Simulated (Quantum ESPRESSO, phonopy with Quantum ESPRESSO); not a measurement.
**CaO (Lime): two roads to the force constants**

Wanted: force constants of CaO (Lime) by two methods.

Method: DFT LDA, scalar-relativistic, plane waves, PseudoDojo norm-conserving pseudopotentials, in Quantum ESPRESSO 7.5.

Most raw output is cut from this account.

### 1. The starting structure

Symmetry: Fm-3m, No. 225, cubic system. The conventional cell has a = 4.813 Å, b = 4.813 Å, c = 4.813 Å, α = 90.00°, β = 90.00°, γ = 90.00°. Nearest to Ca lie 6 O at 2.41 Å. Nearest to O lie 6 Ca at 2.41 Å. Farther neighbours and most contacts between anions are not listed.

### 2. A first look

A cheap run with smearing and empty bands tells whether the crystal has a gap, which decides between fixed occupations and smearing later on.

Contents of probe.in:

```
 &control
    calculation='scf',
    prefix='x',
    outdir='./tmp',
    pseudo_dir='./pseudo',
    tprnfor=.true.,
    tstress=.true.,
    verbosity='high',
 /
 &system
    ibrav=0,
    nat=2,
    ntyp=2,
    ecutwfc=84.0,
    occupations='smearing',
    smearing='gaussian',
    degauss=0.01,
 /
 &electrons
    conv_thr=1.0d-07,
    mixing_beta=0.7,
    electron_maxstep=100,
 /
ATOMIC_SPECIES
 Ca     40.0780  Ca.upf
 O      15.9990  O.upf
CELL_PARAMETERS angstrom
    -2.406500000    0.000000000    2.406500000
     0.000000000    2.406500000    2.406500000
    -2.406500000    2.406500000    0.000000000
ATOMIC_POSITIONS crystal
 Ca     0.000000000   0.000000000   0.000000000
 O      0.500000000   0.500000000   0.500000000
K_POINTS automatic
 6 6 6 0 0 0
```

On the command line:

```bash
$ OMP_NUM_THREADS=1 mpirun -n 4 pw.x -nk 4 -in probe.in > probe.out
```

Elapsed: 2.9 s, on 4 MPI ranks of Arm Neoverse V1, shared host; 11 s of CPU time.

This step gave:

```
volume per atom   : 13.94 Å³
pressure          : -7.624 GPa
gap on the k-mesh : 3.494 eV
```

A gap of 3.5 eV opens on this mesh, so the crystal is taken as an insulator; the start stands at -7.6 GPa.

### 3. Relaxing the cell and atoms

The relaxation runs at a cutoff a fifth above that of the response, since stress converges more slowly with the basis than frequencies do. Forces and stress are brought to rest with tight thresholds.

Contents of relax.in:

```
 &control
    calculation='vc-relax',
    prefix='x',
    outdir='./tmp',
    pseudo_dir='./pseudo',
    tprnfor=.true.,
    tstress=.true.,
    forc_conv_thr=2.0d-05,
    etot_conv_thr=1.0d-07,
    nstep=40,
 /
 &system
    ibrav=0,
    nat=2,
    ntyp=2,
    ecutwfc=101,
    occupations='fixed',
    nbnd=10,
 /
 &electrons
    conv_thr=1.0d-11,
    mixing_beta=0.7,
    electron_maxstep=100,
 /
 &ions
 /
 &cell
    press_conv_thr=0.2,
 /
ATOMIC_SPECIES
 Ca     40.0780  Ca.upf
 O      15.9990  O.upf
CELL_PARAMETERS angstrom
    -2.406500000    0.000000000    2.406500000
     0.000000000    2.406500000    2.406500000
    -2.406500000    2.406500000    0.000000000
ATOMIC_POSITIONS crystal
 Ca     0.000000000   0.000000000   0.000000000
 O      0.500000000   0.500000000   0.500000000
K_POINTS automatic
 8 8 8 0 0 0
```

On the command line:

```bash
$ OMP_NUM_THREADS=1 mpirun -n 4 pw.x -nk 4 -in relax.in > relax.out
```

Elapsed: 42 s, on 4 MPI ranks; 2.8 min of CPU time.

Relaxation path:

| step | energy less that of the first step (eV) | largest force (eV/Å) | pressure (GPa) | volume (Å³) |
| --- | --- | --- | --- | --- |
| 1 | 0.0000 | 0.0000 | -7.62 | 27.87 |
| 2 | -0.0378 | 0.0000 | -3.57 | 26.80 |
| 3 | -0.0466 | 0.0000 | 0.49 | 25.93 |
| 4 | -0.0468 | 0.0000 | -0.03 | 26.03 |
| 5 | -0.0468 | 0.0000 | 0.00 | 26.02 |
| 6 | -0.0468 | 0.0000 | 0.00 | 26.02 |

| conventional cell, symmetrised | before | after | change |
| --- | --- | --- | --- |
| a (Å) | 4.813 | 4.704 | -2.3 % |
| b (Å) | 4.813 | 4.704 | -2.3 % |
| c (Å) | 4.813 | 4.704 | -2.3 % |
| volume (Å³/atom) | 13.94 | 13.01 | -6.6 % |

The relaxed structure:

```
Ca O
1.0
    -2.35206    0.00000    2.35206
     0.00000    2.35206    2.35206
    -2.35206    2.35206    0.00000
Ca O
1 1
Direct
  0.00000 0.00000 0.00000
  0.50000 0.50000 0.50000
```

The last row of the table of steps is pw.x's closing run on a basis chosen anew for the final cell, so its energy can jump.

Read from the output:

```yaml
volume_per_atom: 13.01 Å³
pressure: -0.001 GPa
gap_on_the_k_mesh: 3.454 eV
```

The volume changes by -6.6 % from the cell with which this run began.

### 4. Self-consistent run for the response

Perturbation theory inherits every error of the wavefunctions, so the threshold is set near the limit of the arithmetic. With a gap, occupations are fixed, which also allows the response to an electric field.

Contents of scf.in:

```
 &control
    calculation='scf',
    prefix='x',
    outdir='./tmp',
    pseudo_dir='./pseudo',
    tprnfor=.true.,
    tstress=.true.,
 /
 &system
    ibrav=0,
    nat=2,
    ntyp=2,
    ecutwfc=84.0,
    occupations='fixed',
    nbnd=10,
 /
 &electrons
    conv_thr=1.0d-12,
    mixing_beta=0.7,
    electron_maxstep=100,
 /
ATOMIC_SPECIES
 Ca     40.0780  Ca.upf
 O      15.9990  O.upf
CELL_PARAMETERS angstrom
    -2.352061945    0.000000000    2.352061945
     0.000000000    2.352061945    2.352061945
    -2.352061945    2.352061945    0.000000000
ATOMIC_POSITIONS crystal
 Ca     0.000000000   0.000000000   0.000000000
 O      0.500000000   0.500000000   0.500000000
K_POINTS automatic
 8 8 8 0 0 0
```

On the command line:

```bash
$ OMP_NUM_THREADS=1 mpirun -n 4 pw.x -nk 4 -in scf.in > scf.out
```

Wall time 9.9 s (4 MPI ranks).

Read from the output:

```yaml
pressure: -0.02900 GPa
```

The cell stands at -0.029 GPa, close enough for phonons.

### 5. Linear response on the mesh

Linear response treats each wavevector in the unit cell, with no supercell; the 2×2×2 mesh fixes the range of the force constants to be had.

Contents of ph.in:

```
phonons
 &inputph
    prefix='x',
    outdir='./tmp',
    fildyn='x.dyn',
    tr2_ph=1.0d-18,
    epsil=.true.,
    ldisp=.true.,
    nq1=2,
    nq2=2,
    nq3=2,
 /
```

On the command line:

```bash
$ OMP_NUM_THREADS=1 mpirun -n 4 ph.x -nk 4 -in ph.in > ph.out
```

It took 5 min on 4 MPI ranks; 20 min of CPU time.

This step gave:

| Quantity | Value |
| --- | --- |
| miss of the charge sum rule | 9.00e-5 e |
| largest acoustic frequency at the zone centre before the sum rule | -0.22 cm⁻¹ |
| highest optical zone-centre mode (no LO-TO term) | 290.9 cm⁻¹ |
| lowest optical zone-centre mode | 290.9 cm⁻¹ |
| mean high-frequency dielectric constant | 3.869 |
| largest Born charge in size (third of the trace) | 2.379 e |
| lowest mode on the q mesh (acoustic ones at the zone centre apart) | 189.7 cm⁻¹ |

Frequencies (cm⁻¹) at each irreducible wavevector; negative means imaginary. Frequencies by wavevector:

| q (fractions) | star | mode 1 | mode 2 | mode 3 | mode 4 | mode 5 | mode 6 |
| --- | --- | --- | --- | --- | --- | --- | --- |
| 0 0 0 | 1 | -0.22 | -0.22 | -0.22 | 290.9 | 290.9 | 290.9 |
| 0 0 -0.5 | 4 | 189.7 | 189.7 | 324.6 | 324.6 | 383.9 | 487.4 |
| 0 -0.5 -0.5 | 3 | 205.3 | 205.3 | 312 | 314.6 | 314.6 | 393.5 |

Born charge (rows field, columns displacement), before the sum rule (e), principal values of the symmetric part by kind of site:

| atom | atoms with these values | low | middle | high | mean |
| --- | --- | --- | --- | --- | --- |
| Ca1 | 1 | 2.38 | 2.38 | 2.38 | 2.38 |
| O2 | 1 | -2.38 | -2.38 | -2.38 | -2.38 |

In full for O2:

```
-2.38  0.00  0.00
 0.00 -2.38  0.00
 0.00  0.00 -2.38
```

High-frequency dielectric tensor:

```
3.87 0.00 0.00
0.00 3.87 0.00
0.00 0.00 3.87
```

The acoustic modes at Γ come out as far as 0.2 cm⁻¹ from zero, where they should vanish, a small numerical error; the Born charges miss their sum rule by 9.0e-5 e, which is good.

### 6. Fourier transform to real space

The dynamical matrices of the mesh are Fourier-transformed to force constants in real space, after the long-range dipole part is taken out.

Contents of q2r.in:

```
 &input
    fildyn='x.dyn',
    zasr='simple',
    flfrc='x.fc',
 /
```

On the command line:

```bash
$ q2r.x < q2r.in > q2r.out
```

Run time: 0.47 s. Hardware: 1 thread.

### 7. Interpolated phonon bands

From the force constants any wavevector is cheap; points of the mesh come back as solved, but for the sum rule and, in polar crystals, the LO-TO term at Γ; the rest is interpolation.

Contents of matdyn.in:

```
 &input
    asr='simple',
    flfrc='x.fc',
    flfrq='x.freq',
    flvec='x.modes',
    q_in_band_form=.true.,
    q_in_cryst_coord=.true.,
 /
8
  0.0000000   0.0000000   0.0000000  12  ! GAMMA
  0.0000000   0.5000000   0.5000000  12  ! X
  0.0000000   0.6250000   0.3750000   1  ! U
 -0.3750000   0.3750000   0.0000000  12  ! K
  0.0000000   0.0000000   0.0000000  12  ! GAMMA
  0.0000000   0.5000000   0.0000000  12  ! L
 -0.2500000   0.5000000   0.2500000  12  ! W
  0.0000000   0.5000000   0.5000000   1  ! X
```

On the command line:

```bash
$ matdyn.x -in matdyn.in > matdyn.out
```

Elapsed: 0.5 s, on 1 thread.

This step gave:

- lowest frequency on the path: 0 cm⁻¹

Matdyn.x, sum rule simple. Phonon branches along the path, in cm⁻¹:

| point | branch 1 | branch 2 | branch 3 | branch 4 | branch 5 | branch 6 |
| --- | --- | --- | --- | --- | --- | --- |
| Γ | 0 | 0 | 0 | 291 | 291 | 571 |
| halfway | 162 | 162 | 239 | 319 | 319 | 499 |
| X | 205 | 205 | 312 | 315 | 315 | 394 |
| halfway | 204 | 231 | 309 | 315 | 328 | 389 |
| U | 201 | 281 | 298 | 314 | 363 | 378 |
| jump to K | 201 | 281 | 298 | 314 | 363 | 378 |
| halfway | 157 | 191 | 263 | 298 | 335 | 516 |
| Γ | 0 | 0 | 0 | 291 | 291 | 571 |
| halfway | 142 | 142 | 244 | 305 | 305 | 544 |
| L | 190 | 190 | 325 | 325 | 384 | 487 |
| halfway | 200 | 236 | 320 | 338 | 351 | 435 |
| W | 242 | 278 | 278 | 332 | 360 | 360 |
| halfway | 224 | 232 | 306 | 323 | 330 | 384 |
| X | 205 | 205 | 312 | 315 | 315 | 394 |

All branches are real along the path.

### 8. Sums over the zone

Sums over the zone need many more wavevectors than were solved, so the interpolation is sampled on a dense mesh.

Contents of matdyn.in:

```
 &input
    asr='simple',
    flfrc='x.fc',
    dos=.true.,
    fldos='x.dos',
    nk1=17,
    nk2=17,
    nk3=17,
    deltaE=1.0,
 /
```

On the command line:

```bash
$ matdyn.x -in matdyn.in > matdyn.out
```

Run time: 7.1 s. Hardware: 1 thread.

Numbers from this step:

| Property | Result |
| --- | --- |
| share of modes beyond 3i cm⁻¹ on the dense interpolated mesh | 0 |
| zero-point energy per atom | 55.88 meV |
| heat capacity at 300 K | 20.84 J/(mol atoms K) |
| vibrational entropy at 300 K | 19.38 J/(mol atoms K) |

The phonon density of states has structure finer than the step of the table below, so its rows give means over 20 cm⁻¹, whole bins alone (the curve runs from 0 to 570 cm⁻¹). Peaks (cm⁻¹: height): total 192.0: 0.0334, 318.0: 0.0987; Ca 192.0: 0.0317, 306.0: 0.0280, 321.0: 0.0182; O 318.0: 0.0806.

Tetrahedra. Phonon density of states against wavenumber; means over each step; values in 1/cm⁻¹/cell:

| wavenumber (cm⁻¹) | total | Ca | O |
| --- | --- | --- | --- |
| 20 | 2.3e-5 | 1.7e-5 | 5.3e-6 |
| 40 | 1.6e-4 | 1.1e-4 | 4.3e-5 |
| 60 | 4.4e-4 | 3.3e-4 | 1.2e-4 |
| 80 | 9.1e-4 | 6.8e-4 | 2.3e-4 |
| 100 | 0.00161 | 0.00124 | 3.7e-4 |
| 120 | 0.00267 | 0.00212 | 5.5e-4 |
| 140 | 0.00447 | 0.00369 | 7.7e-4 |
| 160 | 0.00787 | 0.00684 | 0.00104 |
| 180 | 0.0177 | 0.0163 | 0.00136 |
| 200 | 0.0311 | 0.0289 | 0.00219 |
| 220 | 0.0172 | 0.0159 | 0.00134 |
| 240 | 0.0118 | 0.0108 | 9.7e-4 |
| 260 | 0.0104 | 0.00951 | 9.1e-4 |
| 280 | 0.00664 | 0.00552 | 0.00112 |
| 300 | 0.0337 | 0.0173 | 0.0164 |
| 320 | 0.0641 | 0.0147 | 0.0494 |
| 340 | 0.0246 | 0.00545 | 0.0192 |
| 360 | 0.0139 | 0.00364 | 0.0102 |
| 380 | 0.00510 | 7.4e-4 | 0.00436 |
| 400 | 0.00687 | 3.0e-4 | 0.00657 |
| 420 | 0.00600 | 4.1e-4 | 0.00558 |
| 440 | 0.00608 | 5.7e-4 | 0.00551 |
| 460 | 0.00630 | 7.3e-4 | 0.00557 |
| 480 | 0.00646 | 9.0e-4 | 0.00557 |
| 500 | 0.00508 | 9.8e-4 | 0.00410 |
| 520 | 0.00398 | 9.2e-4 | 0.00306 |
| 540 | 0.00303 | 7.8e-4 | 0.00225 |
| 560 | 0.00167 | 4.6e-4 | 0.00121 |

Harmonic thermodynamic functions per atom, summed over the density of states scaled to three modes an atom; melting is ignored. Thermodynamic functions:

| T (K) | F_vib (meV/atom) | S (J/mol-atom/K) | C_V (J/mol-atom/K) |
| --- | --- | --- | --- |
| 0 | 55.88 | 0 | 0 |
| 50 | 55.85 | 0.345 | 1.284 |
| 100 | 55.09 | 3.017 | 7.545 |
| 200 | 47.56 | 11.63 | 17.07 |
| 300 | 31.35 | 19.38 | 20.84 |
| 400 | 7.91 | 25.63 | 22.49 |
| 500 | -21.39 | 30.75 | 23.33 |
| 600 | -55.55 | 35.05 | 23.8 |
| 700 | -93.84 | 38.74 | 24.1 |
| 800 | -135.7 | 41.97 | 24.29 |
| 900 | -180.7 | 44.84 | 24.43 |
| 1000 | -228.6 | 47.42 | 24.52 |

At 300 K the heat capacity has reached 84 % of the Dulong-Petit value.

### 9. Zone-centre analysis

A rigid shift of the crystal must cost nothing, but grids and finite bases break this; the acoustic sum rule is imposed before the matrix is diagonalised again. With Born charges the intensities follow, and the static dielectric tensor.

Contents of dynmat.in:

```
 &input
    fildyn='x.dyn1',
    asr='simple',
    fileig='dynmat.eig',
    lperm=.true.,
 /
```

On the command line:

```bash
$ dynmat.x -in dynmat.in > dynmat.out
```

The job ended after 0.47 s (1 thread).

Read from the output:

| Item | Value |
| --- | --- |
| mean static dielectric constant | 14.92 |

Unit eigenvectors of the mass-weighted matrix after the sum rule; no LO-TO term. The modes at Γ (shares of kinetic energy by element, %):

| mode | frequency (cm⁻¹) | symmetry | Ca % | O % |
| --- | --- | --- | --- | --- |
| 1 | 0.0 | acoustic | 71 | 29 |
| 2 | 0.0 | acoustic | 71 | 29 |
| 3 | 0.0 | acoustic | 71 | 29 |
| 4 | 290.9 | T1u | 29 | 71 |
| 5 | 290.9 | T1u | 29 | 71 |
| 6 | 290.9 | T1u | 29 | 71 |

Displacements in mode 5 (290.9 cm⁻¹), the largest set to 1:
```
Ca1  0.00  0.04 -0.40
O2   0.00 -0.10  1.00
```

Degenerate modes summed, no LO-TO term. Lines of the infrared spectrum (strongest = 100):

| position (cm⁻¹) | lines merged | label | IR intensity, relative |
| --- | --- | --- | --- |
| 291 | 3 | T1u | 100 |

Static dielectric tensor (ions relaxed, fixed cell):

```
14.92  0.00  0.00
 0.00 14.92  0.00
 0.00  0.00 14.92
```

The rule moves no optical mode by more than 0.1 cm⁻¹.

### 10. Sum rules set otherwise: a sum rule for molecules or wires on a crystal

This rule also removes rotations, which suits molecules and not a crystal; it is tried to see the harm.

Contents of dynmat.in:

```
 &input
    fildyn='x.dyn1',
    asr='zero-dim',
    fileig='dynmat.eig',
    lperm=.true.,
 /
```

On the command line:

```bash
$ dynmat.x -in dynmat.in > dynmat.out
```

The job ended after 0.46 s (1 thread).

The program raised no error, yet the settings are not those of a careful run.

The fault: a sum rule for molecules or wires on a crystal; 2 optical modes are projected out to zero frequency, as if they were rotations, and the static dielectric tensor is spoilt.

For a crystal the rule has to be 'simple' or 'crystal'.

Zone-centre frequencies as printed; negative means imaginary. Modes:

| mode | frequency (cm⁻¹) |
| --- | --- |
| 1 | 0 |
| 2 | 0 |
| 3 | 0 |
| 4 | 0 |
| 5 | 0 |
| 6 | 290.9 |

### 11. Sum rules set otherwise (asr crystal)

The rule can be imposed in more than one way; the choices should agree where the raw error is small.

Contents of dynmat.in:

```
 &input
    fildyn='x.dyn1',
    asr='crystal',
    fileig='dynmat.eig',
    lperm=.true.,
 /
```

On the command line:

```bash
$ dynmat.x -in dynmat.in > dynmat.out
```

Run time: 0.46 s. Hardware: 1 thread.

Zone-centre frequencies as printed; negative means imaginary. Modes:

| mode | frequency (cm⁻¹) |
| --- | --- |
| 1 | 0 |
| 2 | 0 |
| 3 | 0 |
| 4 | 290.9 |
| 5 | 290.9 |
| 6 | 290.9 |

Against the first rule no mode moves by more than 0.1 cm⁻¹.

### 12. Modes along a direction of q (1 0 0)

A longitudinal polar mode sets up a macroscopic field that stiffens it; the term hangs on the direction from which q goes to zero.

Contents of dynmat.in:

```
 &input
    fildyn='x.dyn1',
    asr='simple',
    fileig='dynmat.eig',
    q(1)=1.0,
    q(2)=0.0,
    q(3)=0.0,
 /
```

On the command line:

```bash
$ dynmat.x -in dynmat.in > dynmat.out
```

The job ended after 0.45 s (1 thread).

This step gave:

* highest mode moved by the LO-TO term: 571.3 cm⁻¹

Zone-centre frequencies as printed; negative means imaginary. Modes:

| mode | frequency (cm⁻¹) |
| --- | --- |
| 1 | 0 |
| 2 | 0 |
| 3 | 0 |
| 4 | 290.9 |
| 5 | 290.9 |
| 6 | 571.3 |

The field moves one mode, from 291 to 571 cm⁻¹; the others stay.

### 13. The dispersion under another sum rule (asr no)

The sum rule corrects the force constants themselves, so it can shift branches at any wavevector, low ones most.

Contents of matdyn.in:

```
 &input
    asr='no',
    flfrc='x.fc',
    flfrq='x.freq',
    flvec='x.modes',
    q_in_band_form=.true.,
    q_in_cryst_coord=.true.,
 /
8
  0.0000000   0.0000000   0.0000000   8  ! GAMMA
  0.0000000   0.5000000   0.5000000   8  ! X
  0.0000000   0.6250000   0.3750000   1  ! U
 -0.3750000   0.3750000   0.0000000   8  ! K
  0.0000000   0.0000000   0.0000000   8  ! GAMMA
  0.0000000   0.5000000   0.0000000   8  ! L
 -0.2500000   0.5000000   0.2500000   8  ! W
  0.0000000   0.5000000   0.5000000   1  ! X
```

On the command line:

```bash
$ matdyn.x -in matdyn.in > matdyn.out
```

Elapsed: 0.48 s, on 1 thread.

Numbers from this step:

- lowest frequency on the path: -0.2171 cm⁻¹

At the labelled points the branches move by no more than 0.3 cm⁻¹.

### 14. Displaced cells

Forces on all atoms of a supercell with one atom moved give a row of the force constants; symmetry keeps the number of cells small.

phonopy's generate_displacements, with the cell and distance of the script printed below, gave the displaced supercells; each was written as a pw.x input.

Contents of disp-001.in:

```
 &control
    calculation='scf',
    prefix='x',
    outdir='./tmp',
    pseudo_dir='./pseudo',
    tprnfor=.true.,
 /
 &system
    ibrav=0,
    nat=16,
    ntyp=2,
    ecutwfc=84.0,
    occupations='fixed',
    nbnd=66,
 /
 &electrons
    conv_thr=1.0d-10,
    mixing_beta=0.7,
    electron_maxstep=100,
 /
ATOMIC_SPECIES
 Ca     40.0780  Ca.upf
 O      15.9990  O.upf
CELL_PARAMETERS angstrom
    -4.704123890    0.000000000    4.704123890
     0.000000000    4.704123890    4.704123890
    -4.704123890    4.704123890    0.000000000
ATOMIC_POSITIONS crystal
 Ca     0.004509491   0.000000000   0.000000000
 Ca     0.500000000   0.000000000   0.000000000
 Ca     0.000000000   0.500000000   0.000000000
 Ca     0.500000000   0.500000000   0.000000000
 Ca     0.000000000   0.000000000   0.500000000
 Ca     0.500000000   0.000000000   0.500000000
 Ca     0.000000000   0.500000000   0.500000000
 Ca     0.500000000   0.500000000   0.500000000
 O      0.250000000   0.250000000   0.250000000
 O      0.750000000   0.250000000   0.250000000
 O      0.250000000   0.750000000   0.250000000
 O      0.750000000   0.750000000   0.250000000
 O      0.250000000   0.250000000   0.750000000
 O      0.750000000   0.250000000   0.750000000
 O      0.250000000   0.750000000   0.750000000
 O      0.750000000   0.750000000   0.750000000
K_POINTS automatic
 4 4 4 0 0 0
```

On the command line:

```bash
$ OMP_NUM_THREADS=1 pw.x -in disp-001.in > disp-001.out
```

It took 19 min on 1 thread.

### 15. Displaced cells

disp-002.in, as its differences from disp-001.in of step 14:

```diff
@@ -28,3 +28,3 @@
 ATOMIC_POSITIONS crystal
- Ca     0.004509491   0.000000000   0.000000000
+ Ca     0.000000000   0.000000000   0.000000000
  Ca     0.500000000   0.000000000   0.000000000
@@ -36,3 +36,3 @@
  Ca     0.500000000   0.500000000   0.500000000
- O      0.250000000   0.250000000   0.250000000
+ O      0.254509491   0.250000000   0.250000000
  O      0.750000000   0.250000000   0.250000000
```

On the command line:

```bash
$ OMP_NUM_THREADS=1 pw.x -in disp-002.in > disp-002.out
```

Run time: 19 min. Hardware: 1 thread.

(Continued in part 2 of 2.)

[Host names and launcher messages were left out of these logs when they were recorded.]

[Logs are printed without paths, hosts, clocks, repeated set-up lines and the standing remarks that a program may print on its own settings, such as how far it seeks lower states.]

[Hosts, paths, dates, database ids (printed as entryN), source tags and the programs' standing remarks are cut or masked in the printed files.]
